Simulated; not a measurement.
## Where Sb_Li (site 2) puts its levels in the gap of Li5SbO5 (C2/m)

Charge states of Sb_Li (site 2) in Li5SbO5 (C2/m), set against the band edges. Model: a cell of 88 host atoms with 1 Li taken out and 1 Sb put in.

Calculated with an electronic-structure code; place-levels on PBEsol runs: charge-transition levels and formation energies with image-charge correction and potential alignment at the atomic sites.

**1. The starting structure**

The cell holds 88 atoms: 39 Li, 9 Sb and 40 O. Its edges and angles: a = 10.478 Å, b = 10.478 Å, c = 11.601 Å, α = 107.4°, β = 107.4°, γ = 45.2°. It derives from Li5SbO5 (space group C2/m). Nearest the centre at fractional (0.500, 0.500, 0.750): Sb79 at 0.00 Å, O84 at 1.95 Å, O22 at 1.95 Å, O20 at 2.12 Å, O87 at 2.12 Å, Li78 at 2.64 Å, Li16 at 2.64 Å, Sb72 at 2.90 Å.

Screening for the image-charge correction: ε∞ = (3.28, 3.42, 3.24), ε0 = principal values (10.17, 11.71, 14.19), from a response run on this crystal (DFPT, PBEsol) at that run's own cell.

The cell's shortest repeat is 8.1 Å.

**2. Charge states**

Levels follow from differences of total energies between charge states, each relaxed by itself.

Random displacements of about 0.05 Å break the site symmetry at the start, so that the relaxation can reach a distorted minimum if there is one. Forces are taken at one point at (¼, ¼, ¼). The cell holds 1 electron fewer than the neutral one, with a uniform background that keeps it neutral on the whole. The electron count is odd, so at least one spin is unpaired; this run locks the moment at 1 μB.

The sampling was tested on the host first: at the k-points planned (1x1x1 shifted 0.25 0.25 0.25) its energy lies -0.001 eV an atom from the dense-mesh value, under the bound of 0.02 eV set for this test; that bounds the host's error, not the defect's.

One of the inputs; charge, spin and start change from state to state.

The input, qp1_M1.relax/input.yaml:

```yaml
crystal:
  lattice:
    - [9.67252098, -4.02857631, -0.00426999]
    - [9.67252098, 4.02857631, -0.00426999]
    - [-3.76185093, 0.0, 10.97365032]
  atoms:
    - { symbol: Li, position: [0.14416166, 0.14416166, 0.32854629] }
    - { symbol: Li, position: [0.0, 0.0, 0.25] }
[... 13 atom lines left out ...]
    - { symbol: Li, position: [0.35583834, 0.35583834, 0.67145371] }
[... 3 atom lines left out ...]
    - { symbol: O, position: [0.42104472, 0.42104472, 0.84073076] }
[... 1 atom line left out ...]
    - { symbol: O, position: [0.42748661, 0.42748661, 0.58711891] }
[... 7 atom lines left out ...]
    - { symbol: O, position: [0.25, 0.75, 0.0] }
[... 3 atom lines left out ...]
    - { symbol: Li, position: [0.14416166, 0.64416166, 0.82854629] }
[... 1 atom line left out ...]
    - { symbol: Li, position: [0.34427385, 0.84427385, 0.93001391] }
    - { symbol: Li, position: [0.15572615, 0.65572615, 0.56998609] }
    - { symbol: Li, position: [0.35583834, 0.85583834, 0.67145371] }
[... 2 atom lines left out ...]
    - { symbol: O, position: [0.25, 0.75, 0.5] }
[... 10 atom lines left out ...]
    - { symbol: O, position: [0.75, 0.25, 0.0] }
[... 3 atom lines left out ...]
    - { symbol: Li, position: [0.64416166, 0.14416166, 0.82854629] }
[... 1 atom line left out ...]
    - { symbol: Li, position: [0.84427385, 0.34427385, 0.93001391] }
    - { symbol: Li, position: [0.65572615, 0.15572615, 0.56998609] }
    - { symbol: Li, position: [0.85583834, 0.35583834, 0.67145371] }
[... 11 atom lines left out ...]
    - { symbol: Sb, position: [0.5, 0.5, 0.0] }
[... 5 atom lines left out ...]
    - { symbol: Li, position: [0.64416166, 0.64416166, 0.82854629] }
    - { symbol: Sb, position: [0.5, 0.5, 0.75] }
[... 3 atom lines left out ...]
    - { symbol: Sb, position: [0.5, 0.5, 0.5] }
    - { symbol: O, position: [0.57251339, 0.57251339, 0.91288109] }
[... 2 atom lines left out ...]
    - { symbol: O, position: [0.57895528, 0.57895528, 0.65926924] }
    - { symbol: O, position: [0.92748661, 0.92748661, 0.58711891] }
  host:
    repeats: [2, 2, 2]
    atoms:
      - { symbol: Li, position: [0.28832333, 0.28832333, 0.65709259] }
      - { symbol: Li, position: [0.0, 0.0, 0.5] }
      # ... 9 more atoms of the perfect host
total_charge: 1
basis:
  ecutwfc: 420
  xc_grid: 2
hamiltonian:
  xc: pbesol
kpoints:
  mp_grid: { grid: [1, 1, 1], shift: [0.25, 0.25, 0.25] }
magnetization:
  spin_polarized: true
  initial_magnetization: 1
  spin_locking: { lock_magnetization: hard }
scf:
  occupations: { method: fixed }
  max_iter: 60
output:
  forces: true
  charged_corrections:
    epsilon: [3.28, 3.42, 3.24]
    static_epsilon: [[14.06, 0.0, 0.71], [0.0, 11.71, 0.0], [0.71, 0.0, 10.3]]
    defect_position: [0.5, 0.5, 0.75]
relax:
  f_tol: 0.02
  max_steps: 80
  random_displacement: { amplitude: 0.05, seed: 7770 }
checkpoint:
  write: "../qp1_M1.relax.run"
  compress: false
  write_wavefunctions: true
  write_every: 100000
```

Started as:

```sh
$ dft run input.yaml --threads 4 --pin off --max-ram 7536MiB --backend cpu --events-out ev --progress --plain --runs-dir out
```

The relaxed structure is kept and the sampling changed to a 2×2×2 shifted mesh.

The run of this state that the levels use, under PBEsol:

The input, qp1_M1.point/input.yaml:

```yaml
crystal:
  checkpoint: "../qp1_M1.relax.run"
  host: checkpoint
total_charge: 1
basis:
  ecutwfc: 420
  xc_grid: 2
hamiltonian:
  xc: pbesol
kpoints:
  mp_grid: { grid: [2, 2, 2], shift: [0.5, 0.5, 0.5] }
magnetization:
  spin_polarized: true
  initial_magnetization: 1
  spin_locking: { lock_magnetization: hard }
scf:
  occupations: { method: fermi_dirac, width: 0.01 }
  max_iter: 60
output:
  forces: true
  eigenvalues: true
  charged_corrections:
    epsilon: [3.28, 3.42, 3.24]
    static_epsilon: [[14.06, 0.0, 0.71], [0.0, 11.71, 0.0], [0.71, 0.0, 10.3]]
    defect_position: [0.5, 0.5, 0.75]
  eigenstates: { localisation: true }
  populations: true
  efg: {}
  band_densities: [{ bands: [v1, v1] }, { bands: [c1, c1] }]
  write_density: true
  write_potential: true
  volumetric_format: npy
  elf: true
checkpoint:
  read: "../qp1_M1.relax.run"
  write: "../qp1_M1.point.run"
  compress: false
  write_wavefunctions: false
  write_every: 100000
```

Relaxations under PBEsol at one point at (¼, ¼, ¼); times on 4 threads of Arm Neoverse N1, shared host:

```tsv
charge	moment (μB)	occupations	outcome	steps	largest displacement against the far atoms (Å)	time
0	0	fixed	converged	6	0.27	2.7 min
+1	1	fixed	converged	8	0.46	7.2 min
+2	0	fixed	converged	11	0.83	4.4 min
+3	1	fixed	converged	12	0.78	17 min
+4	0	fixed	not converged	-	-	88 s
+4	0	fermi-dirac	converged	13	0.75	8.4 min
+4	2	fixed	converged	11	0.67	16 min
```

Single points under PBEsol at a 2×2×2 shifted mesh; times on 4 threads of Arm Neoverse N1, shared host:

```tsv
charge	moment (μB)	occupations	outcome	time
0	0	fermi-dirac	converged	4 min
+1	1	fermi-dirac	converged	7.8 min
+2	0	fermi-dirac	converged	3.6 min
+3	1	fermi-dirac	converged	9.9 min
+4	0	fermi-dirac	converged	4.4 min
+4	2	fermi-dirac	converged	9.4 min
```

Distances (Å) from Sb79 to the nearest atoms after relaxation with PBEsol:

```tsv
charge	moment (μB)	1.	2.	3.	4.	5.	6.
0	0	O 2.22	O 2.22	O 2.28	O 2.28	Li 2.85	Li 2.85
+1	1	O 2.16	O 2.16	O 2.21	O 2.21	Li 2.86	Li 2.86
+2	0	O 2.07	O 2.07	O 2.11	O 2.11	Li 2.75	Li 2.75
+3	1	O 2.05	O 2.05	O 2.09	O 2.09	Li 2.77	Li 2.77
+4	0	O 2.04	O 2.04	O 2.07	O 2.07	Li 2.78	Li 2.78
+4	2	O 2.03	O 2.03	O 2.06	O 2.06	Li 2.81	Li 2.81
```

**3. Levels against the band edges, PBEsol**

A charged cell interacts with its images and the background, and its potential has another zero than the host's. place-levels removes the first by a point-charge model, screened by the static dielectric constant since the ions have relaxed around the charge, and the second by comparing potentials at atoms far from the defect.

The host is a run of the defect-free crystal in the same cutoffs, grids and k-points, so that basis and sampling errors cancel in part in the differences. The host is run in a cell of 11 atoms on a matching mesh. Its band edges are searched through the zone by a band path, so the gap is smaller than, or equal to, that on the mesh. Chemical potentials are energies per atom of Li (bcc) and Sb (A7 rhombohedral), run with the same functional and cutoff.

The input, levels.point.yaml:

```yaml
host:
  run: host.point.run
states: [q0.point.run, qp1_M1.point.run, qp2.point.run, qp3_M1.point.run, qp4.point.run, qp4_M2.point.run]
geometry_from:
  q0.point.run: q0.relax.run
  qp1_M1.point.run: qp1_M1.relax.run
  qp2.point.run: qp2.relax.run
  qp3_M1.point.run: qp3_M1.relax.run
  qp4.point.run: qp4.relax_smeared.run
  qp4_M2.point.run: qp4_M2.relax.run
  host.point.run: host.relax.run
chemical_potentials:
  Li:
    energy: -202.99658
    dataset: "<sha256 of the dataset>"
  Sb:
    energy: -6408.086395
    dataset: "<sha256 of the dataset>"
epsilon: [3.28, 3.42, 3.24]
static_epsilon:
  - [14.06, 0.0, 0.71]
  - [0.0, 11.71, 0.0]
  - [0.71, 0.0, 10.3]
vertical:
  - { from: qp1_M1.point.run, to: qp1_M1.point_neutral.run }
  - { from: qp2.point.run, to: qp2.point_neutral.run }
  - { from: qp3_M1.point.run, to: qp3_M1.point_neutral.run }
  - { from: qp4.point.run, to: qp4.point_neutral.run }
  - { from: qp4_M2.point.run, to: qp4_M2.point_neutral.run }
```

Started as:

```sh
$ dft place-levels levels.point.yaml -- --threads 4 --pin off --max-ram 7536MiB
```

Numbers of over 12 decimals in the logs are rounded to 6 here.

Log:

```text
[... repeated set-up lines and file paths are left out, and long positions are rounded to six places ...]
(+4/+3) 0.000 eV above the valence edge (-0.975 eV without the band-filling correction), 3.125 eV under the conduction edge; not on the lower envelope
(+3/+2) 0.010 eV beneath the valence edge (-0.692 eV without the band-filling correction), in the valence band; not on the lower envelope
(+2/+1) 2.470 eV above the valence edge, 0.655 eV under the conduction edge; not on the lower envelope
(+1/0) 2.044 eV above the valence edge, 1.081 eV under the conduction edge; not on the lower envelope
(+4/+2) 0.005 eV beneath the valence edge (-0.834 eV without the band-filling correction), in the valence band: charges between them are lowest nowhere
(+2/0) 2.257 eV above the valence edge, 0.868 eV under the conduction edge: charges between them are lowest nowhere
formation energy of charge +4: -0.215 eV with the Fermi level at the valence edge
formation energy of charge +3: -0.215 eV with the Fermi level at the valence edge
formation energy of charge +2: -0.225 eV with the Fermi level at the valence edge
formation energy of charge +1: +2.245 eV with the Fermi level at the valence edge
formation energy of charge 0: +4.288 eV with the Fermi level at the valence edge
vertical +1 to 0: no energy, since no alignment is typed
  the change from vertical[0].from (qp1_M1.point.run) to vertical[0].to (qp1_M1.point_neutral.run): by its spins about the atoms it stands at 0.470 0.530 0.750, with an rms radius of about 2.4 Å (1.2 1.2 1.7 Å across the planes of the cell's vectors); [...]
vertical +2 to 0: no energy, since no alignment is typed
  the change from vertical[1].from (qp2.point.run) to vertical[1].to (qp2.point_neutral.run): by its potential at epsilon [3.28, 3.42, 3.24] it stands at 0.510 0.489 0.750, with an rms radius of about 5.7 Å (2.4 2.4 4.6 Å across the planes of the cell's [...]
vertical +3 to 0: no energy, since no alignment is typed
  the change from vertical[2].from (qp3_M1.point.run) to vertical[2].to (qp3_M1.point_neutral.run): by its potential at epsilon [3.28, 3.42, 3.24] it stands at 0.548 0.451 0.750, with an rms radius of about 5.7 Å (2.7 2.7 4.2 Å across the planes of the cell's [...]
vertical +4 to 0: no energy, since no alignment is typed
  the change from vertical[3].from (qp4.point.run) to vertical[3].to (qp4.point_neutral.run): by its potential at epsilon [3.28, 3.42, 3.24] it stands at 0.586 0.413 0.750, with an rms radius of about 5.7 Å (2.8 2.8 4.0 Å across the planes of the cell's [...]
vertical +4 to 0: no energy, since no alignment is typed
  the change from vertical[4].from (qp4_M2.point.run) to vertical[4].to (qp4_M2.point_neutral.run): by its potential at epsilon [3.28, 3.42, 3.24] it stands at 0.387 0.614 0.750, with an rms radius of about 5.3 Å (2.6 2.6 3.8 Å across the planes of the cell's [...]
  edges by pbesol, gap 3.125 eV; the host is sampled to repeats of 16.11 Å
  the defect's cells are sampled to repeats of 16.11 Å, like sampling
  charge +4: -88108.6490 eV with its correction of +3.727 eV, at epsilon [[14.06, 0, 0.71], [0, 11.71, 0], [0.71, 0, 10.3]], aligned at sites: +0.2352 eV, mean over 61 atomic sites at or beyond 4.03 Å from the defect at [0.5000, 0.5000, 0.7500], with [...]
  states[4] (qp4.point.run): levels filled in part (TS 0.021 eV): its energy is of no whole electron's
  charge +3: -88104.6150 eV with its correction of +2.530 eV, at epsilon [[14.06, 0, 0.71], [0, 11.71, 0], [0.71, 0, 10.3]], aligned at sites: +0.3209 eV, mean over 61 atomic sites at or beyond 4.03 Å from the defect at [0.5000, 0.5000, 0.7500], with [...]
  states[3] (qp3_M1.point.run): levels filled in part (TS 0.010 eV): its energy is of no whole electron's
  charge +2: -88100.2984 eV with its correction of +1.557 eV, at epsilon [[14.06, 0, 0.71], [0, 11.71, 0], [0.71, 0, 10.3]], aligned at sites: +0.4301 eV, mean over 61 atomic sites at or beyond 4.03 Å from the defect at [0.5000, 0.5000, 0.7500], with [...]
  charge +1: -88092.8195 eV with its correction of +0.598 eV, at epsilon [[14.06, 0, 0.71], [0, 11.71, 0], [0.71, 0, 10.3]], aligned at sites: +0.4235 eV, mean over 61 atomic sites at or beyond 4.03 Å from the defect at [0.5000, 0.5000, 0.7500], with [...]
  charge 0: +0.000 eV for its dipole among its images, +0.000 omitted
  charge +4: states[5] (qp4_M2.point.run) stands 0.062 eV higher, with a moment of 2.00 μB against 0.00
  states[5] (qp4_M2.point.run): levels filled in part (TS 0.009 eV): its energy is of no whole electron's
  of states[4] (qp4.point.run): it parts from the run at its places by a charge that spreads by about 2.8 Å along one vector (1.3 Å or more is wide), by its potential at epsilon [3.28, 3.42, 3.24], taken for that of held ions (one typed too small widens it), [...]
  of states[3] (qp3_M1.point.run): it parts from the run at its places by a charge that spreads by about 4.2 Å along one vector (1.9 Å or more is wide), by its potential at epsilon [3.28, 3.42, 3.24], taken for that of held ions (one typed too small widens [...]
  of states[2] (qp2.point.run): it parts from the run at its places by a charge that spreads by about 4.6 Å along one vector (1.9 Å or more is wide), by its potential at epsilon [3.28, 3.42, 3.24], taken for that of held ions (one typed too small widens it), [...]
  of states[1] (qp1_M1.point.run): the far atoms show a dipole or second moment of the defect's charge, for which the correction takes or leaves out 0.055 eV: further moments aren't read, and the relaxed atoms' own pattern can pass for one, so compare a [...]
  of states[5] (qp4_M2.point.run): it parts from the run at its places by a charge that spreads by about 2.6 Å along one vector (1.3 Å or more is wide), by its potential at epsilon [3.28, 3.42, 3.24], taken for that of held ions (one typed too small widens [...]
  of vertical[1].from (qp2.point.run): its displacements don't fall off away from the defect: farther atoms stand 0.062 Å off the host's places. [...]
  vertical[1].to (qp2.point_neutral.run): levels filled in part (TS 0.010 eV): its energy is of no whole electron's
  of vertical[1].to (qp2.point_neutral.run): its displacements don't fall off away from the defect: farther atoms stand 0.062 Å off the host's places. [...]
  vertical[2].from (qp3_M1.point.run): levels filled in part (TS 0.010 eV): its energy is of no whole electron's
  of vertical[2].from (qp3_M1.point.run): its displacements don't fall off away from the defect: farther atoms stand 0.058 Å off the host's places. [...]
  vertical[2].to (qp3_M1.point_neutral.run): levels filled in part (TS 0.010 eV): its energy is of no whole electron's
  of vertical[2].to (qp3_M1.point_neutral.run): its displacements don't fall off away from the defect: farther atoms stand 0.058 Å off the host's places. [...]
  vertical[3].from (qp4.point.run): levels filled in part (TS 0.021 eV): its energy is of no whole electron's
  of vertical[3].from (qp4.point.run): its displacements don't fall off away from the defect: farther atoms stand 0.05 Å off the host's places. [...]
  vertical[3].to (qp4.point_neutral.run): levels filled in part (TS 0.011 eV): its energy is of no whole electron's
  of vertical[3].to (qp4.point_neutral.run): its displacements don't fall off away from the defect: farther atoms stand 0.05 Å off the host's places. [...]
  vertical[4].from (qp4_M2.point.run): levels filled in part (TS 0.009 eV): its energy is of no whole electron's
  of vertical[4].from (qp4_M2.point.run): its displacements don't fall off away from the defect: farther atoms stand 0.053 Å off the host's places. [...]
  vertical[4].to (qp4_M2.point_neutral.run): levels filled in part (TS 0.010 eV): its energy is of no whole electron's
  of vertical[4].to (qp4_M2.point_neutral.run): its displacements don't fall off away from the defect: farther atoms stand 0.053 Å off the host's places. [...]
```

Wall time 1.2 s (4 threads of Arm Neoverse N1, shared host).

Under PBEsol the gap is 3.13 eV, (+4/+3) 0.00 (with band filling), (+3/+2) -0.01 (outside the gap) (with band filling), (+2/+1) 2.47, (+1/0) 2.04 eV; the steps are inverted, so the lowest state changes at (+2/0) 2.26 eV.

Levels between the charges placed, in eV above the valence top:

```tsv
	gap (eV)	(+4/+3)	(+3/+2)	(+2/+1)	(+1/0)
PBEsol	3.13	0.00	-0.01	2.47	2.04
```

Corrections by state:

```tsv
charge	moment (μB)	image terms and alignment (eV)	band filling (eV)	ε used	over the lowest of its charge, as the program ranks them, band filling apart (eV)
+4	0.0	3.727	-1.657	principal values (10.17, 11.71, 14.19)	0.000
+3	1.0	2.530	-0.682	principal values (10.17, 11.71, 14.19)	0.000
+2	0.0	1.557	-	principal values (10.17, 11.71, 14.19)	0.000
+1	1.0	0.598	-	principal values (10.17, 11.71, 14.19)	0.000
0	0.0	0.000	-	-	0.000
+4	2.0	3.829	-	principal values (10.17, 11.71, 14.19)	0.062
```

The charged structures listed were also run neutral, and place-levels reads from each pair, by the potential or the spins, how wide the charge is by which they differ; that can be the carrier of either run.

```tsv
charge	rms radius (Å)	spread where it is widest against the cell (Å)	wide from (Å)	reading
+4	5.7	2.84	1.28	wide
+3	5.7	4.18	1.90	wide
+2	5.7	4.60	1.90	wide
+1	2.4	1.17	1.28	narrow
```

The neutral runs of these pairs need not share the spin of the lowest neutral state, and very wide values only mean spread over the cell.

From the program's caveats on the states, each cut to its opening words:

- charge +4: it parts from the run at its places by a charge that spreads by about 2.8 Å along one vector (1.3 Å or more is wide), by its potential at epsilon [3.28, 3.42, [...]
- charge +4: a band-filling correction moves a carrier to the host's band edge, which changes its energy by -1.657 eV
- charge +4: its alignment with the host at atomic sites is doubtful: the mean over the far sites moves by +0.0789 eV from their farther parts to their nearer, more than [...]
- charge +4, +3 (1 μB): the far atoms show a dipole or second moment of the defect's charge, for which the correction takes or leaves out 0.184 eV: further moments aren't read, and [...]
- charge +4: its displacements don't fall off away from the defect: farther atoms stand 0.05 Å off the host's places
- charge +3 (1 μB): it parts from the run at its places by a charge that spreads by about 4.2 Å along one vector (1.9 Å or more is wide), by its potential at epsilon [3.28, 3.42, [...]
- charge +3 (1 μB): a band-filling correction moves a carrier to the host's band edge, which changes its energy by -0.682 eV
- charge +3 (1 μB): its displacements don't fall off away from the defect: farther atoms stand 0.058 Å off the host's places
- charge +2: it parts from the run at its places by a charge that spreads by about 4.6 Å along one vector (1.9 Å or more is wide), by its potential at epsilon [3.28, 3.42, [...]
- charge +2: the far atoms show a dipole or second moment of the defect's charge, for which the correction takes or leaves out 0.179 eV: further moments aren't read, and [...]
- charge +2: its displacements don't fall off away from the defect: farther atoms stand 0.062 Å off the host's places
- charge +1 (1 μB): the far atoms show a dipole or second moment of the defect's charge, for which the correction takes or leaves out 0.055 eV: further moments aren't read, and [...]
- charge +4 (2 μB): it parts from the run at its places by a charge that spreads by about 2.6 Å along one vector (1.3 Å or more is wide), by its potential at epsilon [3.28, 3.42, [...]
- charge +4 (2 μB): its alignment with the host at atomic sites is doubtful: the mean over the far sites moves by +0.0675 eV from their farther parts to their nearer, more than [...]

(Continued in part 2 of 2.)

[Logs are printed without paths, hosts, clocks, repeated set-up lines and the standing remarks that a program may print on its own settings, such as how far it seeks lower states.]

[Hosts, paths, dates, database ids (printed as entryN), source tags and the programs' standing remarks are cut or masked in the printed files.]

[Where a table of states has a column of steps, it counts the stored structures, which are thinned; the runs took as many ionic steps or more.]

[A defect's name tells the site on which it was built; relaxed atoms can leave that site.]

[For some hosts the program warned that the k-mesh of the response run may be too coarse for force constants and the static dielectric constant; such warnings are not shown here.]
